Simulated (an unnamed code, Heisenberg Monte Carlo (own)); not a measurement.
# GdAl2: checking a spin model with pencil and paper

Task: from a short table of exchange couplings for GdAl2, derive the molecular field and what follows from it.

Method: PBEsol with U = 6 eV on Gd f; plane-wave spin-polarised DFT, collinear, default PAW files, exchange couplings from one run's states, in the unnamed code.

In doubt: warnings of the run leave room for a lower electronic state (unnamed code), so energies may not be the lowest and differences between runs may mislead; couplings from runs with rigid moments are approximate, which bears on exchange couplings and what follows from them.

## Step 1: The starting structure

The structure is cubic, space group Fd-3m (No. 227). Conventional cell: a = 7.884 Å, b = 7.884 Å, c = 7.884 Å, α = 90.00°, β = 90.00°, γ = 90.00°. Gd has 12 Al at 3.27 Å and 4 Gd at 3.41 Å nearest. Nearest to Al lie 6 Al at 2.79 Å and 6 Gd at 3.27 Å. Farther neighbours are not listed.

## Step 2: What the run gave

File input.yaml:

```yaml
crystal:
  lattice:
    - [0.0, 3.9421939115, 3.9421939115]
    - [3.9421939115, 0.0, 3.9421939115]
    - [3.9421939115, 3.9421939115, 0.0]
  atoms:
    - { symbol: Gd, position: [0.5, 0.5, 0.5], spin: 7.3 }
    - { symbol: Gd, position: [0.75, 0.75, 0.75], spin: 7.3 }
    - { symbol: Al, position: [0.125, 0.125, 0.125] }
    - { symbol: Al, position: [0.625, 0.125, 0.125] }
    - { symbol: Al, position: [0.125, 0.625, 0.125] }
    - { symbol: Al, position: [0.125, 0.125, 0.625] }
magnetization:
  spin_polarized: true
kpoints:
  mp_grid: { grid: [8, 8, 8] }
  band_path:
    path:
      - [0.0, 0.0, 0.0]
      - [0.5, 0.0, 0.5]
      - [0.625, 0.25, 0.625]
      - [0.375, 0.375, 0.75]
      - [0.0, 0.0, 0.0]
      - [0.5, 0.5, 0.5]
      - [0.5, 0.25, 0.75]
    npoints: 11
hamiltonian:
  xc: pbesol
  hubbard:
    sites: [{ species: Gd, l: f, u_eff: 6.0 }]
    projectors: ortho-atomic
scf:
  occupations: { method: fermi_dirac, width: 0.15 }
  lower_state_search: "off"
output:
  write_bands: true
  eigenstates:
    nscf_kmesh: { grid: [8, 8, 8] }
    top_band: c72
    exchange_couplings: { magnetic: [{ species: Gd }] }
checkpoint:
  read: ground.run
```

On the command line:

```sh
$ dft run input.yaml --threads 4 --pin off --max-ram 15360MiB --backend cpu --events-out ev --progress --plain --runs-dir out
```

Numbers of over 12 decimals in the logs are rounded to 6 here.

The log of the run:

```text
[...]
k-point 0 ↑: bands = [... 20 lower, 2.8843, 2.8843, 2.8843, 7.0810, 7.9239, 7.9239, 7.9239, 8.3116, ... 11 higher]
  k-point 1 ↑: bands = [... 20 lower, 2.8834, 2.8834, 2.8839, 6.4366, 7.5309, 7.5309, 7.7766, 8.3999, ... 11 higher]
  k-point 2 ↑: bands = [... 20 lower, 2.8797, 2.8797, 2.8831, 5.4615, 7.1313, 7.1313, 7.4644, 8.6092, ... 11 higher]
  k-point 28 ↓: bands = [... 20 lower, 13.2007, 13.2007, 13.5365, 13.5365, 13.8965, 13.8965, 14.0295, 14.0295, ... 11 higher]
Occupation matrices written to <dir>
[key lines of the parts left out:]
SCF converged after 2 iterations
Magnetization: 14.8926 μB (31.4463 up, 16.5537 down)
Free energy (F): -20557.170254 eV
Fermi energy:    10.732712 eV
```

Wall time 4.8 min (4 threads of Arm Neoverse V2, shared host); peak memory 2 GiB; 19 min of CPU time.

This run about the ferromagnetic state, at constrained moments, gave the couplings below. The convention is E = −Σ J_ij e_i·e_j over ordered pairs of unit vectors, so every pair counts twice and J > 0 favours parallel moments. The Gd atoms that carry the moments see the same couplings, so one of them stands for all; s is +1 for neighbours whose moment is parallel in this state and −1 for opposed ones.

| distance (Å) | neighbours z | s | J (meV) |
| --- | --- | --- | --- |
| 3.41 | 4 | +1 | 4.36 |
| 5.58 | 12 | +1 | 0.145 |
| 6.54 | 12 | +1 | -0.776 |
| 7.88 | 6 | +1 | 0.121 |
| 8.59 | 12 | +1 | -0.00626 |
| 9.66 | 24 | +1 | 0.081 |
| 10.24 | 12 | +1 | 0.239 |
| 10.24 | 4 | +1 | -0.0447 |

Shells beyond 10.24 Å are left out: from this cut on the running sum stays, over the next shells, within 2.5 % of the sum out to 11.2 Å, so closeness to the program's value is partly built in; the exercise shows the formula.

## Step 3: Mean-field temperature

Replace the neighbours of one spin by their thermal mean, ⟨e_j⟩ = s_j m ẑ. Since each pair enters the energy twice, the spin feels E = −h e_z with h = 2 J₀ m and J₀ = Σ z s J. A classical unit vector in this field has m = L(h/k_BT), and the Langevin function starts as L(x) ≈ x/3. A solution with m ≠ 0 first appears where 2 J₀/(3 k_BT) = 1.

| distance (Å) | z × s × J | term (meV) | running J₀ (meV) | 2 J₀/3k_B (K) |
| --- | --- | --- | --- | --- |
| 3.41 | 4 × (+1) × (4.36) | 17.4 | 17.4 | 135 |
| 5.58 | 12 × (+1) × (0.145) | 1.74 | 19.2 | 148 |
| 6.54 | 12 × (+1) × (-0.776) | -9.31 | 9.87 | 76.3 |
| 7.88 | 6 × (+1) × (0.121) | 0.726 | 10.6 | 82.0 |
| 8.59 | 12 × (+1) × (-0.00626) | -0.0751 | 10.5 | 81.4 |
| 9.66 | 24 × (+1) × (0.081) | 1.94 | 12.5 | 96.4 |
| 10.24 | 12 × (+1) × (0.239) | 2.87 | 15.3 | 119 |
| 10.24 | 4 × (+1) × (-0.0447) | -0.179 | 15.2 | 117 |

With k_B = 0.08617 meV/K: T = 2 × 15.15 / (3 × 0.08617) = 117 K. The program, summing all shells, gives 122 K.

## Step 4: A check against total energies

The energy of a collinear order is −Σ z s J a spin, with the signs s of that order. Summed by program over every pair out to 11.2 Å, against the free energies of self-consistent runs at a smearing of 0.15 eV (meV a magnetic atom, above «ferro ++»; q in fractions of the reciprocal vectors of the smallest cell):

| typed order | from the couplings | self-consistent | largest moment (μB) |
| --- | --- | --- | --- |
| antiferro q=(0,0,1/2) +−+− | 3.90 | 5.40 | 7.25 |
| antiferro q=(0,1/2,1/2) +−+− | 15.7 | 17.4 | 7.21 |
| antiferro +− | 21.5 | 23.3 | 7.18 |
| antiferro q=(0,0,1/2) +−−+ | 27.9 | 29.9 | 7.17 |

## Step 5: Summary of results

- J₀ from the table: 15.2 meV
- mean-field temperature by hand: 117 K
- mean-field temperature of the program: 122 K

In words: The table gives J₀ = 15.2 meV and a mean-field temperature of 117 K, 3.6 % from the program's value. Summed by distance, the neighbours at 3.41 Å support the order most, with 17.4 meV. The negative terms, 3 of 8, work against the order and lower J₀ by 9.57 meV together. The couplings miss the energies of the other orders by up to 28 %; leaving out the last 1 Å of pairs moves the sums by up to 5.39 meV. Fluctuations lower the estimate: 71.6 K by Tyablikov, 66.9 K by Monte Carlo (own code), smoothed heat-capacity peak and 74.7 K by its susceptibility peak, against 122 K in mean field.

What this leaves open: Couplings at another state differ pair by pair by 16 % of their summed size (both at rigid moments); this tests the other formula, not the couplings tabled. In sibling runs with other settings (the kind of rotation, the Hubbard U, the functional and Hund's J; 1 of 6 at rigid moments) the mean-field temperature, where this order stays the lowest by its couplings, runs from 101 to 208 K. This exercise is set only for crystals whose listed pairs give the program's mean-field value within 4 %, so that agreement is no test of the method. Temperatures are for classical spins of fixed length. Couplings of f moments are uncertain: rigid ones can be several times the constrained ones, and both can miss. The cell is a computed entry of a database, at its computed volume; whether it is the phase that this substance takes at low temperature was not checked, so the results belong to this structure alone. The program's own search for lower states was off in the run that this rests on. The 4f shell is half filled, so it carries no orbital moment to first order.

[Logs and program files are shortened in this print: banners, set-up blocks, solver, clock and traceback lines can be left out without a mark of their own.]

[Logs are printed without paths, hosts, clocks, repeated set-up lines and the standing remarks that a program may print on its own settings, such as how far it seeks lower states.]

[Hosts, paths, dates, database ids (printed as entryN), source tags and the programs' standing remarks are cut or masked in the printed files.]

[Where a cell is said to come from a database of computed structures, the database is the Materials Project.]
